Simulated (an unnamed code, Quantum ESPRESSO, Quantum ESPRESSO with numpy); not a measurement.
# MgO: band edges in two programs, part 2 of 4

Aim: do two plane-wave programs agree on the gap, masses and deformation potentials of MgO?

Quantum ESPRESSO 7.5 and the unnamed code; DFT PBEsol, scalar-relativistic, plane waves, PseudoDojo stringent norm-conserving pseudopotentials (the session's first sound run).

So far, gap on the ground-state mesh (eV): step 2 (ground state, Quantum ESPRESSO) 3.15.

## (3) Bands over the whole zone, Quantum ESPRESSO

Transport needs the bands over the whole zone. They are solved at fixed density on 18×18×16 points, with empty bands.

Input file nscf.in:

```
&control
  verbosity = 'high'
   calculation = 'nscf'
   prefix = 'x'
   outdir = './tmp'
   pseudo_dir = './pseudo'
/
&system
  nbnd = 16
   ibrav = 0
   nat = 2
   ntyp = 2
   ecutwfc = 92.0
   occupations = 'fixed'
/
&electrons
  diago_full_acc = .true.
  diago_thr_init = 1.0d-9
   conv_thr = 1.0d-12
   mixing_beta = 0.7
   electron_maxstep = 100
/
ATOMIC_SPECIES
 Mg     24.3050  Mg.upf
 O      15.9990  O.upf
CELL_PARAMETERS angstrom
     2.909391912    0.000000000    0.000000000
    -1.454695956    2.519607305    0.000000000
     0.000000000    0.000000000    2.657496193
ATOMIC_POSITIONS crystal
 Mg     0.000000000   0.000000000   0.000000000
 O      0.333333333   0.666666667   0.500000000
K_POINTS automatic
 18 18 16 0 0 0
```

Started as:

```console
$ OMP_NUM_THREADS=1 mpirun -n 4 pw.x -nk 4 -in nscf.in > nscf.out
```

What it wrote:

```text
[banner, memory and clock lines left out]
Program PWSCF v.7.5

     Atomic positions and unit cell read from directory:
     ./tmp/x.save/

     Message from routine setup:
     using ibrav=0 with symmetry is DISCOURAGED, use correct ibrav instead

     G-vector sticks info

     bravais-lattice index     =            0
     lattice parameter (alat)  =       5.4980  a.u.
     unit-cell volume          =     131.4632 (a.u.)^3
     number of atoms/cell      =            2
     number of atomic types    =            2
     number of electrons       =        16.00
     number of Kohn-Sham states=           16
     kinetic-energy cutoff     =      92.0000  Ry
     charge density cutoff     =     368.0000  Ry
     Exchange-correlation= PBESOL
                           (   1   4  10   8   0   0   0)

     celldm(1)=   5.497954  celldm(2)=   0.000000  celldm(3)=   0.000000
     celldm(4)=   0.000000  celldm(5)=   0.000000  celldm(6)=   0.000000

     crystal axes: (cart. coord. in units of alat)
               a(1) = (   1.000000   0.000000   0.000000 )
               a(2) = (  -0.500000   0.866025   0.000000 )
               a(3) = (   0.000000   0.000000   0.913420 )

     reciprocal axes: (cart. coord. in units 2 pi/alat)
               b(1) = (  1.000000  0.577350 -0.000000 )
               b(2) = (  0.000000  1.154701  0.000000 )
               b(3) = (  0.000000 -0.000000  1.094787 )

     PseudoPot. # 1 for Mg read from file:
     ./pseudo/Mg.upf
     Pseudo is Norm-conserving, Zval = 10.0
     Using radial grid of 1510 points,  4 beta functions with:
                l(1) =   0
                l(2) =   0
                l(3) =   1
                l(4) =   1

     PseudoPot. # 2 for O  read from file:
     ./pseudo/O.upf
     Pseudo is Norm-conserving + core correction, Zval =  6.0
     Using radial grid of  936 points,  5 beta functions with:
                l(1) =   0
                l(2) =   0
                l(3) =   1
                l(4) =   1
                l(5) =   2

     atomic species   valence    mass     pseudopotential
     Mg               10.00    24.30500     Mg( 1.00)
     O                 6.00    15.99900     O ( 1.00)

     12 Sym. Ops. (no inversion) found

   Cartesian axes

     site n.     atom                  positions (alat units)
         1        Mg     tau(   1) = (   0.0000000   0.0000000   0.0000000  )
         2        O      tau(   2) = (  -0.0000000   0.5773503   0.4567099  )

   Crystallographic axes

     site n.     atom                  positions (cryst. coord.)
         1        Mg     tau(   1) = (  0.0000000  0.0000000  0.0000000  )
         2        O      tau(   2) = (  0.3333333  0.6666667  0.5000000  )

     number of k points=   333
                       cart. coord. in units 2pi/alat
        k(    1) = (   0.0000000   0.0000000   0.0000000), wk =   0.0003858
        k(    2) = (   0.0000000   0.0000000   0.0684242), wk =   0.0007716
        k(    3) = (   0.0000000   0.0000000   0.1368484), wk =   0.0007716
        k(    4) = (   0.0000000   0.0000000   0.2052725), wk =   0.0007716
        k(    5) = (   0.0000000   0.0000000   0.2736967), wk =   0.0007716
        k(    6) = (   0.0000000   0.0000000   0.3421209), wk =   0.0007716
        [...]

                       cryst. coord.
        k(    1) = (   0.0000000   0.0000000   0.0000000), wk =   0.0003858
        k(    2) = (   0.0000000   0.0000000   0.0625000), wk =   0.0007716
        k(    3) = (   0.0000000   0.0000000   0.1250000), wk =   0.0007716
        k(    4) = (   0.0000000   0.0000000   0.1875000), wk =   0.0007716
        k(    5) = (   0.0000000   0.0000000   0.2500000), wk =   0.0007716
        k(    6) = (   0.0000000   0.0000000   0.3125000), wk =   0.0007716
        [...]

     Dense  grid:    15607 G-vectors     FFT dimensions: (  36,  36,  32)

     The potential is recalculated from file :
     ./tmp/x.save/charge-density

     Starting wfcs are    9 randomized atomic wfcs +    7 random wfcs

     Band Structure Calculation
     Davidson diagonalization with overlap

     Computing kpt #:     1  of    84 on this pool

     Computing kpt #:     2  of    84 on this pool

     Computing kpt #:     3  of    84 on this pool

     Computing kpt #:     4  of    84 on this pool

     Computing kpt #:     5  of    84 on this pool

     Computing kpt #:     6  of    84 on this pool

     Computing kpt #:     7  of    84 on this pool

     Computing kpt #:     8  of    84 on this pool

     Computing kpt #:     9  of    84 on this pool

     Computing kpt #:    10  of    84 on this pool

     Computing kpt #:    11  of    84 on this pool

     Computing kpt #:    12  of    84 on this pool

     Computing kpt #:    13  of    84 on this pool

     Computing kpt #:    14  of    84 on this pool

     Computing kpt #:    15  of    84 on this pool

     Computing kpt #:    16  of    84 on this pool

[...]
Computing kpt #:    77  of    84 on this pool

     Computing kpt #:    78  of    84 on this pool

     Computing kpt #:    79  of    84 on this pool

     Computing kpt #:    80  of    84 on this pool

     Computing kpt #:    81  of    84 on this pool

     Computing kpt #:    82  of    84 on this pool

     Computing kpt #:    83  of    84 on this pool

     Computing kpt #:    84  of    84 on this pool

     ethr =  1.00E-09,  avg # of iterations = 21.1

     End of band structure calculation

          k = 0.0000 0.0000 0.0000 (  1977 PWs)   bands (ev):

   -64.8389 -31.7905 -31.7905 -31.7253  -9.3973   7.4592   7.4592   7.6483
    11.2184  19.9774  23.8268  23.8268  28.0799  29.2428  31.0132  31.0132

          k = 0.0000 0.0000 0.0684 (  2007 PWs)   bands (ev):

   -64.8384 -31.7901 -31.7901 -31.7304  -9.3591   7.3148   7.4778   7.4778
    11.4782  20.0291  23.8786  23.8786  28.1881  29.2527  30.7572  30.7572

          k = 0.0000 0.0000 0.1368 (  2013 PWs)   bands (ev):

   -64.8370 -31.7888 -31.7888 -31.7446  -9.2480   6.5305   7.5311   7.5311
    12.0683  20.1191  24.0329  24.0329  28.4889  29.3729  30.1044  30.1044

          k = 0.0000 0.0000 0.2053 (  1989 PWs)   bands (ev):

   -64.8350 -31.7868 -31.7868 -31.7659  -9.0749   5.5844   7.6123   7.6123
    12.7702  20.0961  24.2855  24.2855  28.8758  29.2719  29.2719  29.8546

     [... levels at further points cut ...]
          k = 0.3333 0.5774-0.5474 (  1974 PWs)   bands (ev):

   -64.8177 -31.8338 -31.8304 -31.8257  -7.3684   4.4494   5.4964   5.4976
    14.3638  18.8003  21.7037  22.9080  25.0663  28.9433  34.4932  36.9234

     highest occupied, lowest unoccupied level (ev):     8.0660   11.2184

     XML data file, pseudopotentials, collected wavefunctions
```

Numbers from this step:

```yaml
gap_on_the_band_mesh: 3.152 eV
```

## (4) Effective masses, Quantum ESPRESSO

The curvature is taken from levels at small steps around each extremum, in 13 directions and at two step lengths.

bands.in, as its differences from nscf.in of step 3:

```diff
@@ -2,3 +2,3 @@
   verbosity = 'high'
-   calculation = 'nscf'
+   calculation = 'bands'
    prefix = 'x'
@@ -32,3 +32,12 @@
  O      0.333333333   0.666666667   0.500000000
-K_POINTS automatic
- 18 18 16 0 0 0
+K_POINTS crystal
+ 159
+   0.000000000  0.000000000  0.000000000 1
+   0.003704353 -0.001852176  0.000000000 1
+   0.000000000  0.003208064  0.000000000 1
+   0.000000000  0.000000000  0.003383629 1
+   0.002619373  0.000958757  0.000000000 1
+   0.002619373 -0.003578130  0.000000000 1
+   0.002619373 -0.001309687  0.002392587 1
+   0.002619373 -0.001309687 -0.002392587 1
+      [... 151 more points cut here ...]
```

Started as:

```console
$ OMP_NUM_THREADS=1 mpirun -n 4 pw.x -nk 4 -in bands.in > bands.out
```

What it wrote:

```text
[banner, memory and clock lines left out]
Program PWSCF v.7.5

     Atomic positions and unit cell read from directory:
     ./tmp/x.save/

     Message from routine setup:
     using ibrav=0 with symmetry is DISCOURAGED, use correct ibrav instead

     G-vector sticks info

     bravais-lattice index     =            0
     lattice parameter (alat)  =       5.4980  a.u.
     unit-cell volume          =     131.4632 (a.u.)^3
     number of atoms/cell      =            2
     number of atomic types    =            2
     number of electrons       =        16.00
     number of Kohn-Sham states=           16
     kinetic-energy cutoff     =      92.0000  Ry
     charge density cutoff     =     368.0000  Ry
     Exchange-correlation= PBESOL
                           (   1   4  10   8   0   0   0)

     celldm(1)=   5.497954  celldm(2)=   0.000000  celldm(3)=   0.000000
     celldm(4)=   0.000000  celldm(5)=   0.000000  celldm(6)=   0.000000

     crystal axes: (cart. coord. in units of alat)
               a(1) = (   1.000000   0.000000   0.000000 )
               a(2) = (  -0.500000   0.866025   0.000000 )
               a(3) = (   0.000000   0.000000   0.913420 )

     reciprocal axes: (cart. coord. in units 2 pi/alat)
               b(1) = (  1.000000  0.577350 -0.000000 )
               b(2) = (  0.000000  1.154701  0.000000 )
               b(3) = (  0.000000 -0.000000  1.094787 )

     PseudoPot. # 1 for Mg read from file:
     ./pseudo/Mg.upf
     Pseudo is Norm-conserving, Zval = 10.0
     Using radial grid of 1510 points,  4 beta functions with:
                l(1) =   0
                l(2) =   0
                l(3) =   1
                l(4) =   1

     PseudoPot. # 2 for O  read from file:
     ./pseudo/O.upf
     Pseudo is Norm-conserving + core correction, Zval =  6.0
     Using radial grid of  936 points,  5 beta functions with:
                l(1) =   0
                l(2) =   0
                l(3) =   1
                l(4) =   1
                l(5) =   2

     atomic species   valence    mass     pseudopotential
     Mg               10.00    24.30500     Mg( 1.00)
     O                 6.00    15.99900     O ( 1.00)

     12 Sym. Ops. (no inversion) found

   Cartesian axes

     site n.     atom                  positions (alat units)
         1        Mg     tau(   1) = (   0.0000000   0.0000000   0.0000000  )
         2        O      tau(   2) = (  -0.0000000   0.5773503   0.4567099  )

   Crystallographic axes

     site n.     atom                  positions (cryst. coord.)
         1        Mg     tau(   1) = (  0.0000000  0.0000000  0.0000000  )
         2        O      tau(   2) = (  0.3333333  0.6666667  0.5000000  )

     number of k points=   159
                       cart. coord. in units 2pi/alat
        k(    1) = (   0.0000000   0.0000000   0.0000000), wk =   0.0125786
        k(    2) = (   0.0037044   0.0000000   0.0000000), wk =   0.0125786
        k(    3) = (   0.0000000   0.0037044   0.0000000), wk =   0.0125786
        k(    4) = (   0.0000000   0.0000000   0.0037044), wk =   0.0125786
        k(    5) = (   0.0026194   0.0026194   0.0000000), wk =   0.0125786
        k(    6) = (   0.0026194  -0.0026194   0.0000000), wk =   0.0125786
        [...]

                       cryst. coord.
        k(    1) = (   0.0000000   0.0000000   0.0000000), wk =   0.0125786
        k(    2) = (   0.0037044  -0.0018522   0.0000000), wk =   0.0125786
        k(    3) = (   0.0000000   0.0032081   0.0000000), wk =   0.0125786
        k(    4) = (   0.0000000   0.0000000   0.0033836), wk =   0.0125786
        k(    5) = (   0.0026194   0.0009588   0.0000000), wk =   0.0125786
        k(    6) = (   0.0026194  -0.0035781   0.0000000), wk =   0.0125786
        [...]

     Dense  grid:    15607 G-vectors     FFT dimensions: (  36,  36,  32)

     The potential is recalculated from file :
     ./tmp/x.save/charge-density

     Starting wfcs are    9 randomized atomic wfcs +    7 random wfcs

     Band Structure Calculation
     Davidson diagonalization with overlap

     Computing kpt #:     1  of    40 on this pool

     Computing kpt #:     2  of    40 on this pool

     Computing kpt #:     3  of    40 on this pool

     Computing kpt #:     4  of    40 on this pool

     Computing kpt #:     5  of    40 on this pool

     Computing kpt #:     6  of    40 on this pool

     Computing kpt #:     7  of    40 on this pool

     Computing kpt #:     8  of    40 on this pool

     Computing kpt #:     9  of    40 on this pool

     Computing kpt #:    10  of    40 on this pool

     Computing kpt #:    11  of    40 on this pool

     Computing kpt #:    12  of    40 on this pool

     Computing kpt #:    13  of    40 on this pool

     Computing kpt #:    14  of    40 on this pool

     Computing kpt #:    15  of    40 on this pool

     Computing kpt #:    16  of    40 on this pool

[...]
Computing kpt #:    33  of    40 on this pool

     Computing kpt #:    34  of    40 on this pool

     Computing kpt #:    35  of    40 on this pool

     Computing kpt #:    36  of    40 on this pool

     Computing kpt #:    37  of    40 on this pool

     Computing kpt #:    38  of    40 on this pool

     Computing kpt #:    39  of    40 on this pool

     Computing kpt #:    40  of    40 on this pool

     ethr =  1.00E-09,  avg # of iterations = 15.9

     End of band structure calculation

          k = 0.0000 0.0000 0.0000 (  1977 PWs)   bands (ev):

   -64.8389 -31.7905 -31.7905 -31.7253  -9.3973   7.4592   7.4592   7.6483
    11.2184  19.9774  23.8268  23.8268  28.0799  29.2428  31.0132  31.0132

          k = 0.0037 0.0000 0.0000 (  1977 PWs)   bands (ev):

   -64.8389 -31.7905 -31.7905 -31.7253  -9.3972   7.4584   7.4591   7.6484
    11.2192  19.9775  23.8252  23.8271  28.0819  29.2426  31.0131  31.0134

          k = 0.0000 0.0037 0.0000 (  1977 PWs)   bands (ev):

   -64.8389 -31.7905 -31.7905 -31.7253  -9.3972   7.4584   7.4591   7.6484
    11.2192  19.9775  23.8252  23.8271  28.0819  29.2426  31.0131  31.0134

          k = 0.0000 0.0000 0.0037 (  1977 PWs)   bands (ev):

   -64.8389 -31.7905 -31.7905 -31.7253  -9.3972   7.4593   7.4593   7.6473
    11.2192  19.9776  23.8270  23.8270  28.0802  29.2428  31.0125  31.0125

     [... levels at further points cut ...]
          k = 0.0214-0.0214-0.5688 (  1948 PWs)   bands (ev):

   -64.8263 -31.8555 -31.7789 -31.7786  -8.2160   2.5677   7.9470   7.9716
    16.4339  17.2926  25.8337  25.8420  26.6927  26.8375  30.3718  30.4389

     XML data file, pseudopotentials, collected wavefunctions
```

Numbers from this step:

| Quantity | Value |
| --- | --- |
| gap | 3.152 eV |
| least direct gap at the extrema | 3.570 eV |

Principal masses from central differences at 0.008 and 0.03 1/Å; none where several bands meet, where no mass tensor could be fitted or where the gap at the point is too small for a parabola; 0.04 and 0.08 1/Å away from Γ, extrapolated to zero step, since the plane-wave count jumps with k. Band extrema:

```
      band  point      k1      k2    k3  valleys in the zone  degeneracy  E - E_VBM (eV)  direct gap there (eV)  m1 (m_e)  m2 (m_e)  m3 (m_e)  DOS mass of one valley (m_e)  conductivity mass (m_e)  non-parabolicity (1/eV)
conduction      Γ       0       0     0                    1           1           3.152                   3.57     0.291      0.31      0.31                         0.304                    0.304                        -
   valence      K  0.3333  0.3333     0                    2           1               0                  8.512     0.463      11.9      11.9                          4.03                     1.29                        -
   valence      A       0       0  -0.5                    1           2         -0.0866                  8.518         -         -         -                             -                        -                        -
```

Cartesian directions of the cell. Directional masses, by row:

```
      band  point  branch from the edge  offset from the edge (eV)  m along 100 (m_e)  m along 010 (m_e)  m along 001 (m_e)  m along 110 (m_e)  m along 101 (m_e)  m along 011 (m_e)  m along 111 (m_e)
conduction      Γ                     1                          0               0.31               0.31              0.291               0.31                0.3                0.3              0.304
   valence      K                     1                          0               11.9               11.9              0.463               11.9              0.891              0.891               1.29
   valence      A                     1                          0               2.88               2.88               3.87               2.88                3.3                3.3               3.15
   valence      A                     2                          0              0.535              0.535               3.87              0.535               0.94               0.94              0.751
```

The refined gap is 3.152 eV, within a few meV of the value on the ground-state mesh.

## (5) Transport from the interpolated bands, Quantum ESPRESSO

The bands are interpolated by star functions and summed on a fine mesh. With rigid bands and one relaxation time τ, the Seebeck coefficient is free of τ and the conductivities scale with it.

This step: DFT PBEsol, scalar-relativistic, plane waves, PseudoDojo stringent norm-conserving pseudopotentials (Quantum ESPRESSO with numpy post-processing).

Numbers from this step:

```yaml
hole_density_of_states_mass_at_300_k: 7.33 m_e, all valleys
electron_density_of_states_mass_at_300_k: 0.307 m_e, all valleys; rough where light
gap_used: 3.152 eV
```

Mean of the diagonal. The Seebeck coefficient by n-type doping:

```csv
n-type doping (cm^-3),300 K (μV/K),600 K (μV/K),900 K (μV/K)
1.0e17,-539,-630,-685
1.0e18,-342,-433,-487
3.0e18,-251,-339,-393
1.0e19,-,-240,-292
3.0e19,-,-158,-204
1.0e20,-44.4,-85.7,-121
3.0e20,-22.5,-45.2,-67
1.0e21,-10.8,-22.8,-
```

Mean of the diagonal. Seebeck coefficient against p-type doping:

```
p-type doping (cm^-3)  300 K (μV/K)  600 K (μV/K)  900 K (μV/K)
               1.0e17           963          1062          1110
               1.0e18           765           864           912
               3.0e18           670           769           817
               1.0e19           567           665           713
               3.0e19           473           571           619
               1.0e20           370           467           515
               3.0e20           280           374           420
               1.0e21           188           272           318
```

Settings: bands on 18×18×16 points, 2111 star functions (5 a point), sums on 105×105×96; no shift of the gap.

(Part 2 of 4 ends here.)

[Launcher and loader lines and one remark on files are left out of these logs.]

[Logs are printed without paths, hosts, clocks, repeated set-up lines and the standing remarks that a program may print on its own settings, such as how far it seeks lower states.]

[Hosts, paths, dates, database ids (printed as entryN), source tags and the programs' standing remarks are cut or masked in the printed files.]
